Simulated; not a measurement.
# NbC (Niobocarbide, Fm-3m) under biaxial strain in the (111) plane, part 2 of 3

Aim: how do the optical modes of NbC (Niobocarbide, Fm-3m) shift and split under this strain?

DFT PBEsol, scalar-relativistic, plane waves, PAW; PAW set soft_1.

So far: Starting point; Bringing the structure to rest.

## Step 3: Tight relaxation

Phonons need small forces and stress, so the relaxation is finished with tight tolerances on 16×16×16 k points.

input.yaml reads:

```yaml
crystal:
  lattice:
    - [0.0, 2.2249334336, 2.2249334336]
    - [2.2249334336, 0.0, 2.2249334336]
    - [2.2249334336, 2.2249334336, 0.0]
  atoms:
    - { symbol: C, position: [0.5, 0.5, 0.5] }
    - { symbol: Nb, position: [0.0, 0.0, 0.0] }
kpoints:
  mp_grid: { grid: [16, 16, 16] }
hamiltonian:
  xc: pbesol
  pseudopotentials: { kind: paw, paw: { folder: soft_1 }, xc_functional: pbe }
scf:
  occupations: { method: methfessel_paxton, width: 0.2 }
output:
  forces: true
  stress: true
  eigenvalues: true
relax:
  adjacent_minimum: "off"
  f_tol: 0.001
  max_steps: 60
  cell: { stress_tol: 0.01 }
```

Launch:

```sh
dft run input.yaml --threads 4 --pin off --max-ram 10240MiB --backend cpu --events-out ev --progress --plain --runs-dir out
```

Numbers of over 12 decimals in the logs are rounded to 6 here.

Log:

```text
[...]
Crystal: 2 atoms, lattice volume = 22.028 Å³
Basis set: ecut = 420 eV, 411 PW (Γ), exchange–correlation on 48×48×48 points (8 copies of the dense FFT grid, shifted against one another)
Bands: 13, of which v1, the nominal top of the filled ones, is band 9 counted from 1 (8 counted from 0)
Symmetry: 48 space group operations
[...]
k-points: 145 of 4096
[...]
k-point 144: bands = [... 5 lower, 14.2763, 14.5435, 14.5435, 20.5402, 20.5402, 22.3040, 24.2757, 24.5431, ... 4 higher]
--- Relaxed structure (2 steps of the walk, 2 accepted, 1 SCFs on fresh bases) ---
[...]
cell:  # Å, volume = 22.0268 Å³
    - [0, 2.224882, 2.224882]
    - [2.224882, 0, 2.224882]
    - [2.224882, 2.224882, 0]
  atoms:
    - { symbol: C, position: [0.5, 0.5, 0.5] }
    - { symbol: Nb, position: [0, 0, 0] }
[key lines of the parts left out:]
SCF converged after 5 iterations
Free energy (F): -4743.416643 eV
Fermi energy:    18.956885 eV
P = ⅓ Tr σ = 0.0073 GPa (0.073 kbar)
```

Run time: 2.4 s. Hardware: 4 threads of Arm Neoverse V2, shared host; peak memory 0.35 GiB.

Little changed from the start: no atom moved by 0.005 Å and no cell edge by 0.1 %.

Numbers from this step:

```
pressure : 0.007286 GPa
```

The forces vanish by symmetry and the pressure is 0.007 GPa, within the tolerances set. The cell now holds 11.01 Å³/atom.

## Step 4: Modes at rest

The force constants come from the linear response of the density to a displacement.

The modes at rest are the reference of the series.

input.yaml, the sections that differ from step 3:

```yaml
crystal:
  lattice:
    - [0.0, 2.2248818831, 2.2248818831]
    - [2.2248818831, 0.0, 2.2248818831]
    - [2.2248818831, 2.2248818831, 0.0]
  atoms:
    - { symbol: C, position: [0.5, 0.5, 0.5] }
    - { symbol: Nb, position: [0.0, 0.0, 0.0] }
output:
  eigenvalues: true
phonons:
  method: dfpt
# kpoints, hamiltonian, scf: as in step 3
# relax: removed
```

Log:

```text
[...]
Crystal: 2 atoms, lattice volume = 22.027 Å³
Basis set: ecut = 420 eV, 411 PW (Γ), exchange–correlation on 48×48×48 points (8 copies of the dense FFT grid, shifted against one another)
Bands: 13, of which v1, the nominal top of the filled ones, is band 9 counted from 1 (8 counted from 0)
Symmetry: 48 space group operations
k-points: 349 of 4096 (irreducible under 8 space group operations, time reversal used)
[...]
SCF iter   1: F=—  HF=-4745.563177 eV  |F-HF|=—  |Δ(HF+E_count)|=         —  Δρ=1.61e-1  dr2=8.31e0  ethr=3.10e-3  ⟨swp⟩=5.0  Hψ=48725  notcnv=0  defer=3
[...]
SCF iter   9: F=-4743.416643 eV  HF=-4743.416643 eV  |F-HF|=0.00e0  |Δ(HF+E_count)|=  9.09e-13  S|Δr|=    0.00e0  Δρ=2.96e-8  dr2=2.82e-14  ethr=1.00e-12  ⟨swp⟩=10.4  Hψ=29792  notcnv=0
SCF 1 converged in 9 iterations: F = -4743.416643 eV  dr2 = 2.82e-14
[...]
DFPT response loops at Γ: preconditioner auto → Kerker (q_TF=auto, 2.613 Å⁻¹) (partly filled bands, converged f_vac=0.000); β = 1.00, the filter's whole step (`scf.mixing.beta` (0.50) is not read by the response loops under this deck's `scf.mixing.preconditioner`; to damp them name `kerker` or `kerker_dos`, under which they read `scf.mixing.beta`, and type it under 1.00, their step now; both keys bind the ground state too); Broyden in place of MSR1
SCF converged after 9 iterations
[...]
Free energy (F): -4743.416643 eV
[...]
Internal energy: -4743.416509 eV  (E = F + TS)
E sigma→0 (E₀):  -4743.416610 eV
Entropy (-TS):   -0.000135 eV (-0.067 meV/atom)
Fermi energy:    18.956885 eV
Step filling:    the computed levels leave a gap of 0.0000 eV = 0.0 smearing widths at the electron count; against every level under it full and every level over it empty, smearing changes F+E_penalty+E_count by +0.099 meV and its σ→0 estimate by +0.132 meV
[...]
--- Band table (eV; the first three rows and the last of 349) ---
  k-point 0: bands = [... 5 lower, 17.6166, 17.6166, 17.6166, 18.7622, 18.7622, 18.7622, 19.3332, 19.3332, ... 4 higher]
  k-point 1: bands = [... 5 lower, 17.1550, 17.4555, 17.4555, 18.1584, 18.1584, 19.0272, 20.2985, 20.2985, ... 4 higher]
  k-point 2: bands = [... 5 lower, 16.2644, 16.6671, 16.6671, 18.2258, 18.2258, 19.4049, 21.6099, 21.6099, ... 4 higher]
  k-point 348: bands = [... 5 lower, 14.2763, 14.5435, 14.5435, 20.5402, 20.5402, 22.3040, 24.2757, 24.5431, ... 4 higher]
--- Phonons (Γ-DFPT): 2 representative perturbations + reference, on 349 of 4096 k-points (Σ response iterations 6) ---
  k mesh reduced under 8 symmetry operations, with k and −k counted as one. Each operation leaves every solved perturbation unchanged. A smaller set is not used because it would not reduce the number of displacements times k-points to solve
  ASR residual: 1.532e-5 → 0.000e0 eV/Å²; symmetrization residual: 1.798e-7 eV/Å²
  ASR residual per site (eV/Å²): 1.99e-6 1.53e-5
  Γ frequencies (cm⁻¹): 0.00 0.00 0.00 545.13 545.13 545.13
  non-analytic LO–TO correction: not included (Born effective charges unavailable; polar crystals: no LO–TO splitting at Γ)
```

Elapsed: 7.5 s, on 4 threads; peak memory 0.59 GiB.

This step gave:

```
sum-rule residual before enforcement                    : 1.53e-5 eV/Å²
point group                                             : m-3m
highest optical mode at the zone centre (no LO-TO term) : 545.1 cm⁻¹
lowest optical zone-centre mode                         : 545.1 cm⁻¹
```

Patterns of degenerate modes are one choice out of their space. The modes at Γ (shares of kinetic energy by element, %):

```csv
mode,frequency (cm⁻¹),symmetry,C %,Nb %
1,0.0,acoustic,11,89
2,0.0,acoustic,11,89
3,0.0,acoustic,11,89
4,545.1,T1u,89,11
5,545.1,T1u,89,11
6,545.1,T1u,89,11
```

Displacements in mode 6 (545.1 cm⁻¹), the largest set to 1:
```
C1   0.00  0.00  1.00
Nb2  0.00  0.00 -0.13
```

Before it was imposed, the acoustic sum rule was missed by 1.5e-5 eV/Å². Small misses are needed for a sound result but don't prove that mesh and cutoff are converged. The lowest optical mode is real, 545 cm⁻¹.

## Step 5: A member of the series: biaxial strain of +4 % in the (111) plane

The cell takes a biaxial strain of +4 % in the (111) plane. The strained lengths are held, while the rest of the cell and the atoms relax.

input.yaml, the sections that differ from step 4:

```yaml
crystal:
  lattice:
    - [-0.0907015078, 2.2231756509, 2.2231756509]
    - [2.2231756509, -0.0907015078, 2.2231756509]
    - [2.2231756509, 2.2231756509, -0.0907015078]
  atoms:
    - { symbol: C, position: [0.5, 0.5, 0.5] }
    - { symbol: Nb, position: [0.0, 0.0, 0.0] }
  conventional_axes: [[-1, 1, 0], [0, -1, 1], [1, 1, 1]]
output:
  forces: true
  stress: true
  eigenvalues: true
relax:
  adjacent_minimum: "off"
  f_tol: 0.001
  max_steps: 60
  cell: { stress_tol: 0.01, fix: [a, b, gamma] }
# kpoints, hamiltonian, scf: as in step 4
# phonons: removed
```

Log:

```text
[...]
Crystal: 2 atoms, lattice volume = 23.320 Å³
Basis set: ecut = 420 eV, 471 PW (Γ), exchange–correlation on 48×48×48 points (8 copies of the dense FFT grid, shifted against one another)
Bands: 13, of which v1, the nominal top of the filled ones, is band 9 counted from 1 (8 counted from 0)
Symmetry: 12 space group operations
[...]
k-points: 417 of 4096
[...]
k-point 416: bands = [... 5 lower, 10.5709, 12.6217, 12.6217, 20.2576, 20.2576, 21.6263, 23.2359, 26.8190, ... 4 higher]
--- Relaxed structure (5 steps of the walk, 4 accepted, 2 SCFs on fresh bases) ---
[...]
cell:  # Å, volume = 23.1574 Å³
    - [-0.100844, 2.213034, 2.213034]
    - [2.213034, -0.100844, 2.213034]
    - [2.213034, 2.213034, -0.100844]
  atoms:
    - { symbol: C, position: [0.500000, 0.500000, 0.500000] }
    - { symbol: Nb, position: [0, 0, 0] }
[key lines of the parts left out:]
SCF converged after 6 iterations
Free energy (F): -4743.292534 eV
Fermi energy:    17.935469 eV
P = ⅓ Tr σ = -14.2695 GPa (-142.695 kbar)
```

The job ended after 14 s (4 threads; peak memory 0.46 GiB; 53 s of CPU time).

Step by step:

| step | energy less that of the first step (eV) | largest force component (eV/Å) | pressure (GPa) | volume (Å³) |
| --- | --- | --- | --- | --- |
| 1 | 0.0000 | 0.0000 | -16.07 | 23.32 |
| 2 | 0.0000 | 0.0000 | -12.24 | 22.98 |
| 3 | -0.0018 | 0.0000 | -14.29 | 23.16 |
| 4 | -0.0018 | 0.0000 | -14.27 | 23.16 |
| 5* | -0.0017 | 0.0000 | -14.28 | 23.16 |
| 6 | -0.0017 | 0.0000 | -14.27 | 23.16 |
| 7* | -0.0017 | 0.0000 | -14.27 | 23.16 |

Relaxation steps marked * repeat the geometry before them on a plane-wave basis chosen anew for their cell, so energy and pressure can jump there. Relaxation step 2 was tried and not accepted.

Forces are held to the 12 operations that the run works with; a distortion that breaks them can't arise in this run.

| conventional cell, symmetrised | before | after | change |
| --- | --- | --- | --- |
| a (Å) | 3.272 | 3.272 | +0.0 % |
| b (Å) | 3.272 | 3.272 | +0.0 % |
| c (Å) | 7.544 | 7.492 | -0.7 % |
| volume (Å³/atom) | 11.66 | 11.58 | -0.7 % |

The relaxed structure:

```xyz
2
Lattice="-0.1008 2.2130 2.2130 2.2130 -0.1008 2.2130 2.2130 2.2130 -0.1008" Properties=species:S:1:pos:R:3 pbc="T T T"
C     2.1626    2.1626    2.1626
Nb    0.0000    0.0000    0.0000
```

Numbers from this step:

```yaml
pressure: -14.27 GPa
volume_per_atom: 11.58 Å³
```

The forces vanish by symmetry.

## Step 6: Zone-centre modes of the member: biaxial strain of +4 % in the (111) plane

The zone-centre modes follow for biaxial strain of +4 % in the (111) plane.

input.yaml, the sections that differ from step 5:

```yaml
crystal:
  lattice:
    - [-0.1008436326, 2.2130335261, 2.2130335261]
    - [2.2130335261, -0.1008436326, 2.2130335261]
    - [2.2130335261, 2.2130335261, -0.1008436326]
  atoms:
    - { symbol: C, position: [0.5, 0.5, 0.5] }
    - { symbol: Nb, position: [0.0, 0.0, 0.0] }
output:
  eigenvalues: true
phonons:
  method: dfpt
# kpoints, hamiltonian, scf: as in step 5
# relax: removed
```

Log:

```text
[...]
Crystal: 2 atoms, lattice volume = 23.157 Å³
Basis set: ecut = 420 eV, 471 PW (Γ), exchange–correlation on 48×48×48 points (8 copies of the dense FFT grid, shifted against one another)
Bands: 13, of which v1, the nominal top of the filled ones, is band 9 counted from 1 (8 counted from 0)
Symmetry: 12 space group operations
k-points: 1098 of 4096 (irreducible under 2 space group operations, time reversal used)
[...]
SCF iter   1: F=—  HF=-4745.414629 eV  |F-HF|=—  |Δ(HF+E_count)|=         —  Δρ=1.55e-1  dr2=8.42e0  ethr=3.10e-3  ⟨swp⟩=5.0  Hψ=153268  notcnv=0
[...]
SCF iter   9: F=-4743.292534 eV  HF=-4743.292534 eV  |F-HF|=5.46e-12  |Δ(HF+E_count)|=  1.27e-11  S|Δr|=    0.00e0  Δρ=1.74e-7  dr2=6.54e-12  ethr=1.00e-12  ⟨swp⟩=10.9  Hψ=95870  notcnv=0
SCF 1 converged in 9 iterations: F = -4743.292534 eV  dr2 = 6.54e-12
[...]
SCF converged after 9 iterations
[...]
Free energy (F): -4743.292534 eV
[...]
Internal energy: -4743.292477 eV  (E = F + TS)
E sigma→0 (E₀):  -4743.292520 eV
Entropy (-TS):   -0.000057 eV (-0.028 meV/atom)
Fermi energy:    17.935468 eV
[...]
--- Band table (eV; the first three rows and the last of 1098) ---
  k-point 0: bands = [... 5 lower, 16.3451, 16.3451, 17.2271, 17.6326, 17.6326, 18.0757, 18.3158, 18.3158, ... 4 higher]
  k-point 1: bands = [... 5 lower, 15.9914, 16.1772, 16.9251, 17.1410, 17.4509, 17.9469, 19.1556, 19.2903, ... 4 higher]
  k-point 2: bands = [... 5 lower, 15.1961, 15.5198, 16.1230, 17.1031, 17.5590, 18.3294, 20.3812, 20.4730, ... 4 higher]
  k-point 1097: bands = [... 5 lower, 10.5709, 12.6217, 12.6217, 20.2576, 20.2576, 21.6263, 23.2359, 26.8190, ... 4 higher]
[...]
ASR residual: 1.434e-4 → 0.000e0 eV/Å²; symmetrization residual: 4.274e-7 eV/Å²
  ASR residual per site (eV/Å²): 4.46e-5 1.43e-4
  Γ frequencies (cm⁻¹): 0.00 0.00 0.00 479.43 479.43 493.84
[...]
```

Wall time 23 s (4 threads); peak memory 1.2 GiB.

Numbers from this step:

```
sum-rule residual before enforcement                    : 1.43e-4 eV/Å²
point group                                             : -3m
highest optical mode at the zone centre (no LO-TO term) : 493.8 cm⁻¹
lowest optical zone-centre mode                         : 479.4 cm⁻¹
```

Patterns of degenerate modes are one choice out of their space. Modes at Γ, with each element's share of the kinetic energy:

```
mode  frequency (cm⁻¹)  symmetry  C %  Nb %
   1               0.0  acoustic   11    89
   2               0.0  acoustic   11    89
   3               0.0  acoustic   11    89
   4             479.4        Eu   89    11
   5             479.4        Eu   89    11
   6             493.8       A2u   89    11
```

The lowest optical mode is real, 479 cm⁻¹, and the highest lies at 493.8 cm⁻¹.

For the highest optical mode at the zone centre (no LO-TO term), step 4 gave 545 cm⁻¹; this run, with strain 4 %, gives 494 cm⁻¹ (-9 %).

## Step 7: Relaxation of a member: biaxial strain of -4 % in the (111) plane

The cell takes a biaxial strain of -4 % in the (111) plane. The strained lengths are held, while the rest of the cell and the atoms relax.

input.yaml, the sections that differ from step 6:

```yaml
crystal:
  lattice:
    - [0.0921227097, 2.2280093176, 2.2280093176]
    - [2.2280093176, 0.0921227097, 2.2280093176]
    - [2.2280093176, 2.2280093176, 0.0921227097]
  atoms:
    - { symbol: C, position: [0.5, 0.5, 0.5] }
    - { symbol: Nb, position: [0.0, 0.0, 0.0] }
  conventional_axes: [[-1, 1, 0], [0, -1, 1], [1, 1, 1]]
output:
  forces: true
  stress: true
  eigenvalues: true
relax:
  adjacent_minimum: "off"
  f_tol: 0.001
  max_steps: 60
  cell: { stress_tol: 0.01, fix: [a, b, gamma] }
# kpoints, hamiltonian, scf: as in step 6
# phonons: removed
```

Log:

```text
[...]
Crystal: 2 atoms, lattice volume = 20.749 Å³
Basis set: ecut = 420 eV, 399 PW (Γ), exchange–correlation on 48×48×48 points (8 copies of the dense FFT grid, shifted against one another)
Bands: 13, of which v1, the nominal top of the filled ones, is band 9 counted from 1 (8 counted from 0)
Symmetry: 12 space group operations
[...]
k-points: 417 of 4096
[...]
k-point 416: bands = [... 5 lower, 12.1641, 15.1007, 15.1007, 22.1849, 22.1849, 23.5552, 26.4126, 29.3119, ... 4 higher]
--- Relaxed structure (5 steps of the walk, 5 accepted, 2 SCFs on fresh bases) ---
[...]
cell:  # Å, volume = 20.9080 Å³
    - [0.103768, 2.239654, 2.239654]
    - [2.239654, 0.103768, 2.239654]
    - [2.239654, 2.239654, 0.103768]
  atoms:
    - { symbol: C, position: [0.500000, 0.500000, 0.500000] }
    - { symbol: Nb, position: [0, 0, 0] }
[key lines of the parts left out:]
SCF converged after 4 iterations
Free energy (F): -4743.269113 eV
Fermi energy:    20.090331 eV
P = ⅓ Tr σ = 18.8089 GPa (188.089 kbar)
```

Wall time 13 s (4 threads); peak memory 0.45 GiB; 47 s of CPU time.

The steps of the relaxation:

```
step  energy less that of the first step (eV)  largest force component (eV/Å)  pressure (GPa)  volume (Å³)
   1                                   0.0000                          0.0000           21.83        20.75
   2                                  -0.0013                          0.0000           17.08        21.00
   3                                  -0.0023                          0.0000           18.78        20.91
   4                                  -0.0023                          0.0000           18.81        20.91
  5*                                  -0.0024                          0.0000           18.82        20.91
   6                                  -0.0024                          0.0000           18.81        20.91
  7*                                  -0.0024                          0.0000           18.81        20.91
```

Relaxation steps marked * repeat the geometry before them on a plane-wave basis chosen anew for their cell, so energy and pressure can jump there.

The run keeps the 12 symmetry operations that it works with, so distortions that break them were not tested.

```csv
"conventional cell, symmetrised",before,after,change
a (Å),3.021,3.021,+0.0 %
b (Å),3.021,3.021,+0.0 %
c (Å),7.878,7.938,+0.8 %
volume (Å³/atom),10.37,10.45,+0.8 %
```

Final coordinates:

```xyz
2
Lattice="0.1038 2.2397 2.2397 2.2397 0.1038 2.2397 2.2397 2.2397 0.1038" Properties=species:S:1:pos:R:3 pbc="T T T"
C     2.2915    2.2915    2.2915
Nb    0.0000    0.0000    0.0000
```

Numbers from this step:

```
pressure        : 18.81 GPa
volume per atom : 10.45 Å³
```

The forces vanish by symmetry.

The cell grew by 0.8 % in volume.

(Part 2 of 3 ends here.)

[Logs are printed without paths, hosts, clocks, repeated set-up lines and the standing remarks that a program may print on its own settings, such as how far it seeks lower states.]

[Hosts, paths, dates, database ids (printed as entryN), source tags and the programs' standing remarks are cut or masked in the printed files.]
